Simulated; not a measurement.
# Preparing ZrO2 (P2_1/c) as a host crystal, part 3 of 3

Before any defect goes in: ZrO2 (P2_1/c) at rest, and how it screens a charge.

Plane-wave PAW DFT, PBEsol; relaxation of the host's cell and atoms; PAW set soft_1 (the session's first sound run).

So far. Step 3 (Dielectric tensors of the host): The principal values of the electronic dielectric tensor are 5.00, 5.46 and 5.47. The principal values of the static dielectric tensor are 16.87, 21.49 and 23.57.

## 7. Defect free supercell at the zone centre

Level of this step: plane-wave PAW DFT, PBEsol; single point of the defect-free host, a test of the k-point sampling; PAW set soft_1.

The supercell is run at the zone centre, to see how far that sampling misses the dense mesh.

System of this step: ZrO2 (P2_1/c). The cell holds 72 atoms: 24 Zr and 48 O. Its edges and angles: a = 11.504 Å, b = 7.311 Å, c = 10.592 Å, α = 83.3°, β = 98.6°, γ = 107.6°.

pristine.sampling_gamma/input.yaml reads:

```yaml
crystal:
  lattice:
    - [10.2558166326, 5.2112279209, -0.0142250002]
    - [-5.1279083163, 5.2112279209, 0.0071125001]
    - [-1.7533992534, 0.0, 10.4458632085]
  atoms:
    - { symbol: Zr, position: [0.2265255328, 0.7302028393, 0.3952631657] }
    - { symbol: Zr, position: [0.5598588661, 0.396869506, 0.3952631657] }
    - { symbol: Zr, position: [0.8931921995, 0.0635361726, 0.3952631657] }
    - { symbol: Zr, position: [0.0887066181, 0.4545650099, 0.1452631656] }
    - { symbol: Zr, position: [0.4220399514, 0.1212316766, 0.1452631656] }
    - { symbol: Zr, position: [0.7553732847, 0.7878983433, 0.1452631656] }
    - { symbol: Zr, position: [0.2446267153, 0.2121016567, 0.3547368343] }
    - { symbol: Zr, position: [0.5779600486, 0.8787683234, 0.3547368343] }
    - { symbol: Zr, position: [0.9112933819, 0.5454349901, 0.3547368343] }
    - { symbol: Zr, position: [0.1068078005, 0.9364638274, 0.1047368344] }
    - { symbol: Zr, position: [0.4401411339, 0.603130494, 0.1047368344] }
    - { symbol: Zr, position: [0.7734744672, 0.2697971607, 0.1047368344] }
    - { symbol: O, position: [0.0778342205, 0.0856903094, 0.4206735136] }
    - { symbol: O, position: [0.4111675538, 0.7523569761, 0.4206735136] }
    - { symbol: O, position: [0.7445008871, 0.4190236428, 0.4206735136] }
    - { symbol: O, position: [0.1354845339, 0.2009909363, 0.1706735136] }
    - { symbol: O, position: [0.4688178672, 0.867657603, 0.1706735136] }
    - { symbol: O, position: [0.8021512005, 0.5343242697, 0.1706735136] }
    - { symbol: O, position: [0.2696856099, 0.9880324344, 0.0102436683] }
    - { symbol: O, position: [0.6030189432, 0.6546991011, 0.0102436683] }
    - { symbol: O, position: [0.9363522766, 0.3213657677, 0.0102436683] }
    - { symbol: O, position: [0.0687930863, 0.6889249581, 0.2397563318] }
    - { symbol: O, position: [0.4021264197, 0.3555916247, 0.2397563318] }
    - { symbol: O, position: [0.735459753, 0.0222582914, 0.2397563318] }
    - { symbol: O, position: [0.264540247, 0.9777417086, 0.2602436682] }
    - { symbol: O, position: [0.5978735803, 0.6444083753, 0.2602436682] }
    - { symbol: O, position: [0.9312069137, 0.3110750419, 0.2602436682] }
    - { symbol: O, position: [0.0636477234, 0.6786342323, 0.4897563318] }
    - { symbol: O, position: [0.3969810568, 0.3453008989, 0.4897563318] }
    - { symbol: O, position: [0.7303143901, 0.0119675656, 0.4897563318] }
    - { symbol: O, position: [0.1978487995, 0.4656757303, 0.3293264864] }
    - { symbol: O, position: [0.5311821328, 0.132342397, 0.3293264864] }
    - { symbol: O, position: [0.8645154661, 0.7990090637, 0.3293264864] }
    - { symbol: O, position: [0.2554991129, 0.5809763572, 0.0793264864] }
    - { symbol: O, position: [0.5888324462, 0.2476430239, 0.0793264864] }
    - { symbol: O, position: [0.9221657795, 0.9143096906, 0.0793264864] }
    - { symbol: Zr, position: [0.2265255328, 0.7302028393, 0.8952631656] }
    - { symbol: Zr, position: [0.5598588661, 0.396869506, 0.8952631656] }
    - { symbol: Zr, position: [0.8931921995, 0.0635361726, 0.8952631656] }
    - { symbol: Zr, position: [0.0887066181, 0.4545650099, 0.6452631656] }
    - { symbol: Zr, position: [0.4220399514, 0.1212316766, 0.6452631656] }
    - { symbol: Zr, position: [0.7553732847, 0.7878983433, 0.6452631656] }
    - { symbol: Zr, position: [0.2446267153, 0.2121016567, 0.8547368343] }
    - { symbol: Zr, position: [0.5779600486, 0.8787683234, 0.8547368343] }
    - { symbol: Zr, position: [0.9112933819, 0.5454349901, 0.8547368343] }
    - { symbol: Zr, position: [0.1068078005, 0.9364638274, 0.6047368344] }
    - { symbol: Zr, position: [0.4401411339, 0.603130494, 0.6047368344] }
    - { symbol: Zr, position: [0.7734744672, 0.2697971607, 0.6047368344] }
    - { symbol: O, position: [0.0778342205, 0.0856903094, 0.9206735136] }
    - { symbol: O, position: [0.4111675538, 0.7523569761, 0.9206735136] }
    - { symbol: O, position: [0.7445008871, 0.4190236428, 0.9206735136] }
    - { symbol: O, position: [0.1354845339, 0.2009909363, 0.6706735135] }
    - { symbol: O, position: [0.4688178672, 0.867657603, 0.6706735135] }
    - { symbol: O, position: [0.8021512005, 0.5343242697, 0.6706735135] }
    - { symbol: O, position: [0.2696856099, 0.9880324344, 0.5102436682] }
    - { symbol: O, position: [0.6030189432, 0.6546991011, 0.5102436682] }
    - { symbol: O, position: [0.9363522766, 0.3213657677, 0.5102436682] }
    - { symbol: O, position: [0.0687930863, 0.6889249581, 0.7397563318] }
    - { symbol: O, position: [0.4021264197, 0.3555916247, 0.7397563318] }
    - { symbol: O, position: [0.735459753, 0.0222582914, 0.7397563318] }
    - { symbol: O, position: [0.264540247, 0.9777417086, 0.7602436682] }
    - { symbol: O, position: [0.5978735803, 0.6444083753, 0.7602436682] }
    - { symbol: O, position: [0.9312069137, 0.3110750419, 0.7602436682] }
    - { symbol: O, position: [0.0636477234, 0.6786342323, 0.9897563318] }
    - { symbol: O, position: [0.3969810568, 0.3453008989, 0.9897563318] }
    - { symbol: O, position: [0.7303143901, 0.0119675656, 0.9897563318] }
    - { symbol: O, position: [0.1978487995, 0.4656757303, 0.8293264865] }
    - { symbol: O, position: [0.5311821328, 0.132342397, 0.8293264865] }
    - { symbol: O, position: [0.8645154661, 0.7990090637, 0.8293264865] }
    - { symbol: O, position: [0.2554991129, 0.5809763572, 0.5793264864] }
    - { symbol: O, position: [0.5888324462, 0.2476430239, 0.5793264864] }
    - { symbol: O, position: [0.9221657795, 0.9143096906, 0.5793264864] }
basis:
  ecutwfc: 420
  xc_grid: 2
hamiltonian:
  xc: pbesol
  pseudopotentials: { kind: paw, paw: { folder: soft_1 }, xc_functional: pbe }
kpoints:
  mp_grid: { grid: [1, 1, 1] }
scf:
  occupations: { method: fermi_dirac, width: 0.01 }
  max_iter: 100
  lower_state_search: "off"
checkpoint:
  write: "../pristine.sampling_gamma.run"
  compress: false
  write_wavefunctions: false
  write_every: 100000
```

Run with:

```bash
dft run input.yaml --threads 32 --pin off --max-ram 84787MiB --backend cuda --events-out ev --progress --plain --runs-dir out --max-vram 78GiB
```

Numbers of over 12 decimals in the logs are rounded to 6 here.

The program printed:

```text
[...]
GPU FFT provider: cuFFT
GPU libraries: cuBLAS 13.8.1, cuFFT 12.4.0, cuSOLVER 12.3.2
[...]
Crystal: 72 atoms, lattice volume = 837.230 Å³
Basis set: ecut = 420 eV, 16369 PW (Γ), exchange–correlation on 160×100×144 points (8 copies of the dense FFT grid, shifted against one another)
Bands: 360, of which v1, the nominal top of the filled ones, is band 288 counted from 1 (287 counted from 0)
Symmetry: 12 space group operations
[...]
k-points: 1
[...]
GPU buffer pool allocated for 288000 grid points (all kernels)
[...]
SCF iter   1: F=—  HF=-126142.270321 eV  |Δ(HF+E_count)|=         —  Δρ=5.21e-2  dr2=2.06e1  Hψ=1329
[...]
SCF iter  11: F=-126139.688669 eV  HF=-126139.688669 eV  |Δ(HF+E_count)|=   4.87e-8  Δρ=9.40e-7  dr2=5.41e-9  Hψ=824
SCF 1 converged in 11 iterations: F = -126139.688669 eV  dr2 = 5.41e-9
[...]
SCF converged after 11 iterations
Free energy (F): -126139.688669 eV
[...]
Internal energy: -126139.688669 eV  (E = F + TS)
E sigma→0 (E₀):  -126139.688669 eV
Fermi energy:    12.410345 eV
[...]
```

Elapsed: 1.6 s, on 1 × NVIDIA GB200 with 32 threads of Arm Neoverse V2, shared host; peak memory 1.2 GiB; 2.6 s of CPU time.

## 8. Summary of results

```json
{
 "primitive cell vectors, lengths": "5.128, 5.211, 5.296 Å",
 "electronic dielectric constant": "principal values (5.00, 5.46, 5.47)",
 "static dielectric constant": "principal values (16.87, 21.49, 23.57)",
 "gap on the k-mesh of the response run (PBEsol)": "3.63 eV",
 "supercell relaxed in its symmetry less the displaced and relaxed one": "0.000 eV",
 "energy an atom at the zone centre alone less that on the dense mesh": "-0.005 eV"
}
```

In words: Step 4: From the first step to the last the energy fell by 0.206 eV, and the largest move was 0.09 Å (O52 and 11 other atoms alike). Step 5: The energy fell by 1.877 eV from the randomly displaced start; against the sites as typed, O33 ends farthest off, by 0.09 Å, once the mean shift is taken out. The displaced cell ends within 0.01 eV of the symmetric one relaxed in its symmetry, so no lower structure shows in this supercell. The k-mesh can miss the band edges, so this gap is an upper bound at this level. All at zero temperature.

[Logs are printed without paths, hosts, clocks, repeated set-up lines and the standing remarks that a program may print on its own settings, such as how far it seeks lower states.]

[Hosts, paths, dates, database ids (printed as entryN), source tags and the programs' standing remarks are cut or masked in the printed files.]

[Runs of the host that timed out are not shown.]

[For some hosts the program warned that the k-mesh of the response run may be too coarse for force constants and the static dielectric constant; such warnings are not always shown.]
